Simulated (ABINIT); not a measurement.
**A GW chain in ABINIT: BN (Qingsongite)**

Aim: the G0W0 gap of BN (Qingsongite) on LDA, step by step.

Calculated with ABINIT 10.8.3; LDA and many-body steps on it, plane waves.

## Step 1: The structure

It takes space group F-43m (No. 216, cubic). Conventional cell: a = 3.615 Å, b = 3.615 Å, c = 3.615 Å, α = 90.00°, β = 90.00°, γ = 90.00°. B has 4 N at 1.57 Å nearest. N has 4 B at 1.57 Å nearest. Farther neighbours and most contacts between anions are not listed.

As a file:

```cif
data_structure
_symmetry_space_group_name_H-M 'P 1'
_symmetry_Int_Tables_number 1
_cell_length_a 2.5562
_cell_length_b 2.5562
_cell_length_c 2.5562
_cell_angle_alpha 60.000
_cell_angle_beta 60.000
_cell_angle_gamma 60.000
_cell_volume 11.81
loop_
_atom_site_label
_atom_site_type_symbol
_atom_site_fract_x
_atom_site_fract_y
_atom_site_fract_z
_atom_site_occupancy
B1 B 0.00000 0.00000 0.00000 1
N2 N 0.25000 0.25000 0.25000 1
```

The cell and positions come from the Crystallography Open Database and are kept as given unless a step says otherwise.

## Step 2: Ground state

This step: ABINIT 10.8.3; DFT, LDA, plane waves, norm-conserving pseudopotentials.

The ground-state density comes first.

run.abi

```
acell 3*1.0 Angstrom
rprim 
  -0.000000000000 1.807500000000 1.807500000000
  1.807500000000 0.000000000000 1.807500000000
  1.807500000000 1.807500000000 -0.000000000000
ntypat 2
znucl 5 7
natom 2
typat 1 2
xred 
  0.000000000000 0.000000000000 0.000000000000
  0.250000000000 0.250000000000 0.250000000000
pp_dirpath "pseudos"
pseudos "B.upf, N.upf"
ecut 36
ngkpt 10 10 10
nshiftk 1
shiftk 0 0 0
kptopt 1
chksymbreak 0
nband 9
occopt 1
tolvrs 1e-10
nstep 60
prtwf 0
optforces 0
optstress 0
indata_prefix "in"
outdata_prefix "out"
tmpdata_prefix "tmp"
```

Command:

```bash
> OMP_NUM_THREADS=1 mpirun -n 4 abinit run.abi > log
```

Numbers of over 12 decimals in the logs are rounded to 6 here.

The program printed:

```text
.Version 10.8.3 of ABINIT. v10.8.2 released Aug 2026.

 Symmetries : space group F-4 3 m (#216); Bravais cF (face-center cubic)
================================================================================
 Values of the parameters that define the memory need of the present run
     intxc =       0    ionmov =       0      iscf =       7    lmnmax =       4
     lnmax =       4     mgfft =      30  mpssoang =       2    mqgrid =    3001
     natom =       2  nloc_mem =       1    nspden =       1   nspinor =       1
    nsppol =       1      nsym =      24    n1xccc =    2501    ntypat =       2
    occopt =       1   xclevel =       1
-    mband =           9        mffmem =           1         mkmem =          12
       mpw =         845          nfft =       27000          nkpt =          47
================================================================================
  Rough estimation (10% accuracy) of disk space for files :
================================================================================

--------------------------------------------------------------------------------
------------- Echo of variables that govern the present computation ------------
--------------------------------------------------------------------------------
 -outvars: echo values of preprocessed input variables --------
            acell      1.8897261259E+00  1.8897261259E+00  1.8897261259E+00 Bohr

      chksymbreak           0
             ecut      3.60000000E+01 Hartree
-          fftalg         312

              ixc       -1012
              kpt      0.00000000E+00  0.00000000E+00  0.00000000E+00
                       1.00000000E-01  0.00000000E+00  0.00000000E+00
                       2.00000000E-01  0.00000000E+00  0.00000000E+00
                       3.00000000E-01  0.00000000E+00  0.00000000E+00
                       4.00000000E-01  0.00000000E+00  0.00000000E+00
                       5.00000000E-01  0.00000000E+00  0.00000000E+00
                       1.00000000E-01  1.00000000E-01  0.00000000E+00
                       2.00000000E-01  1.00000000E-01  0.00000000E+00
                       3.00000000E-01  1.00000000E-01  0.00000000E+00
   [... 36 further rows ...]
                      -3.00000000E-01  4.00000000E-01  2.00000000E-01
                      -3.00000000E-01  5.00000000E-01  2.00000000E-01
         kptrlatt       10    0    0      0   10    0      0    0   10
          kptrlen      4.83050094E+01
P           mkmem          12
            natom           2
            nband           9
            ngfft          30      30      30
             nkpt          47
            nstep          60
             nsym          24
           ntypat           2
              occ      2.000000  2.000000  2.000000  2.000000  0.000000  0.000000
[...]
optforces           0
        optstress           0
            prtwf           0
            rprim     -0.0000000000E+00  1.8075000000E+00  1.8075000000E+00
[...]
spgroup         216

           tolvrs      1.00000000E-10

             xred      0.0000000000E+00  0.0000000000E+00  0.0000000000E+00
[...]
znucl        5.00000    7.00000

================================================================================

 chkinp: Checking input parameters for consistency.

================================================================================
== DATASET  1 ==================================================================
-   mpi_nproc: 4, omp_nthreads: 1 (-1 if OMP is not activated)

--- !DatasetInfo
iteration_state: {dtset: 1, }
dimensions: {natom: 2, nkpt: 47, mband: 9, nsppol: 1, nspinor: 1, nspden: 1, mpw: 845, }
cutoff_energies: {ecut:  36.0, pawecutdg:  -1.0, }
electrons: {nelect:   8.00000000E+00, charge:   0.00000000E+00, occopt:   1.00000000E+00, tsmear:   1.00000000E-02, }

 Real(R)+Recip(G) space primitive vectors, cartesian coordinates (Bohr,Bohr^-1):
 R(1)=  0.0000000  3.4156800  3.4156800  G(1)= -0.1463837  0.1463837  0.1463837
 R(2)=  3.4156800  0.0000000  3.4156800  G(2)=  0.1463837 -0.1463837  0.1463837
 R(3)=  3.4156800  3.4156800  0.0000000  G(3)=  0.1463837  0.1463837 -0.1463837
 Unit cell volume ucvol=  7.9700586E+01 bohr^3
 Angles (23,13,12)=  6.00000000E+01  6.00000000E+01  6.00000000E+01 degrees

 getcut: wavevector=  0.0000  0.0000  0.0000  ngfft=  30  30  30
         ecut(hartree)=     36.000   => boxcut(ratio)=   2.30194

 getcut : COMMENT -
  Note that boxcut > 2.2 ; recall that boxcut=Gcut(box)/Gcut(sphere) = 2
  is sufficient for exact treatment of convolution.
  Such a large boxcut is a waste : you could raise ecut
  e.g. ecut=   47.690509 Hartrees makes boxcut=2

--- Pseudopotential description ------------------------------------------------
- B Generated using ONCVPSP code by D. R. Hamann
-  5.00000   3.00000  180309                  znucl, zion, pspdat
12 -1012 1 -1 1498                            pspcod,pspxc,lmax,lloc,mmax
     nproj     2     2
  pspatm : epsatm=    3.19369156
         --- l  ekb(1:nproj) -->
[...]
pspatm: atomic psp has been read  and splines computed

- N Generated using ONCVPSP code by D. R. Hamann
-  7.00000   5.00000  180309                  znucl, zion, pspdat
12 -1012 1 -1 1058                            pspcod,pspxc,lmax,lloc,mmax
     nproj     2     2
  pspatm : epsatm=    5.30777321
         --- l  ekb(1:nproj) -->
[...]
1   -4.361519   -1.032581
 pspatm: atomic psp has been read  and splines computed

   6.80117181E+01                                ecore*ucvol(ha*bohr**3)
--------------------------------------------------------------------------------

_setup2: Arith. and geom. avg. npw (full set) are     822.053     822.026

================================================================================

--- !BeginCycle
iteration_state: {dtset: 1, }
solver: {iscf: 7, nstep: 60, nline: 4, wfoptalg: 0, }
tolerances: {tolvrs: 1.00E-10, }

     iter   Etot(hartree)      deltaE(h)  residm     vres2
 ETOT  1  -13.373554539444    -1.337E+01 1.869E-01 1.738E+02
 ETOT  2  -13.391633272754    -1.808E-02 9.444E-03 1.256E+02
 ETOT  3  -13.425109141040    -3.348E-02 4.998E-03 7.355E-01
 ETOT  4  -13.425279588231    -1.704E-04 5.349E-03 1.834E-03
 ETOT  5  -13.425279820482    -2.323E-07 8.607E-04 3.082E-05
 ETOT  6  -13.425279826115    -5.633E-09 7.308E-04 1.019E-06
 ETOT  7  -13.425279826320    -2.047E-10 5.727E-04 1.030E-09
 ETOT  8  -13.425279826320    -1.599E-13 6.420E-04 5.655E-12

 At SCF step    8       vres2   =  5.66E-12 < tolvrs=  1.00E-10 =>converged.

--- !ResultsGS
iteration_state: {dtset: 1, }
comment   : Summary of ground state results
lattice_vectors:
- [ -0.0000000,   3.4156800,   3.4156800, ]
- [  3.4156800,   0.0000000,   3.4156800, ]
- [  3.4156800,   3.4156800,  -0.0000000, ]
lattice_lengths: [   4.83050,    4.83050,    4.83050, ]
lattice_angles: [ 60.000,  60.000,  60.000, ] # degrees, (23, 13, 12)
lattice_volume:   7.9700586E+01
convergence: {deltae: -1.599E-13, res2:  5.655E-12, residm:  6.420E-04, diffor:  0.000E+00, }
etotal    :  -1.34252798E+01
entropy   :   0.00000000E+00
fermie    :   2.94210603E-01
cartesian_stress_tensor: null
pressure_GPa: null
xred      :
- [  0.0000E+00,   0.0000E+00,   0.0000E+00,  B]
- [  2.5000E-01,   2.5000E-01,   2.5000E-01,  N]
cartesian_forces: null
force_length_stats: {min: null, max: null, mean: null, }

 Integrated electronic density in atomic spheres:
 ------------------------------------------------
 Atom  Sphere_radius  Integrated_density
    1        2.00000          3.31747834
    2        2.00000          5.72805975
================================================================================

 ----iterations are completed or convergence reached----

 Mean square residual over all n,k,spin=   26.307E-07; max=  64.199E-05
 reduced coordinates (array xred) for    2 atoms
       0.000000000000      0.000000000000      0.000000000000
       0.250000000000      0.250000000000      0.250000000000
 rms dE/dt=  0.0000E+00; max dE/dt=  0.0000E+00; dE/dt below (all hartree)
    1       0.000000000000      0.000000000000      0.000000000000
    2       0.000000000000      0.000000000000      0.000000000000

 cartesian coordinates (angstrom) at end:
    1      0.000000     0.000000     0.000000
    2      0.903750     0.903750     0.903750
 length scales=  1.889726125908  1.889726125908  1.889726125908 bohr
              =  1.000000000000  1.000000000000  1.000000000000 angstroms
 prteigrs : about to open file out_EIG
 Fermi (or HOMO) energy (hartree) =   0.29421   Average Vxc (hartree)=  -0.48548
 Eigenvalues (hartree) for nkpt=  47  k points:
 kpt#   1, nband=  9, wtk=  0.00100, kpt=  0.0000  0.0000  0.0000 (reduced coord)
  -0.44300    0.29421    0.29421    0.29421    0.61568    0.61568    0.61568    0.67793
   1.19366
 prteigrs : prtvol=0 or 1, do not print more k-points.

--- !EnergyTerms
iteration_state     : {dtset: 1, }
comment             : Components of total free energy in Hartree
kinetic             :  9.44478844231263E+00
hartree             :  1.77271654246147E+00
xc                  : -4.35042966599806E+00
Ewald energy        : -1.31703929426445E+01
psp_core            :  8.53340249781675E-01
local_psp           : -6.80784439827319E+00
non_local_psp       : -1.16745805396034E+00
total_energy        : -1.34252798263203E+01
total_energy_eV     : -3.65320474814379E+02
band_energy         :  5.51228754875518E-02

== END DATASET(S) ==============================================================
================================================================================

 -outvars: echo values of variables after computation  --------
           etotal     -1.3425279826E+01
            nband           9
             nkpt          47
          spgroup         216
 [... the other variables as echoed above ...]

 Calculation completed.
```

Elapsed: 7.2 s, on 4 MPI ranks of Arm Neoverse N1, shared host; peak memory 0.25 GiB.

This step gave:

* total energy: -365.3205 eV
* gap: 4.420 eV
* k of the valence top: 0, 0, 0
* k of the conduction bottom: 0.5, 0.5, 0
* least direct gap: 8.748 eV

The gap is indirect, with the least direct gap 4.33 eV higher.

[end of part 1 of 3]

[Paths, hosts, dates, memory and timing lines, banners, echoed tables and standing remarks are left out of the program output.]

[Logs are printed without paths, hosts, clocks, repeated set-up lines and the standing remarks that a program may print on its own settings, such as how far it seeks lower states.]

[Runs of the session that timed out or met a known fault of the program may be left out.]

[Hosts, paths, dates, database ids (printed as entryN), source tags and the programs' standing remarks are cut or masked in the printed files.]

[G0W0 gaps are taken among the corrected bands and points alone; a level outside them can change the order at an edge.]

[Where the unnamed code stands beside ABINIT at settings called matched, ABINIT's density can come from a denser mesh and the files from another edition; pairs whose starting gaps differed by over 0.03 eV were left out, so agreement reads better than it is.]
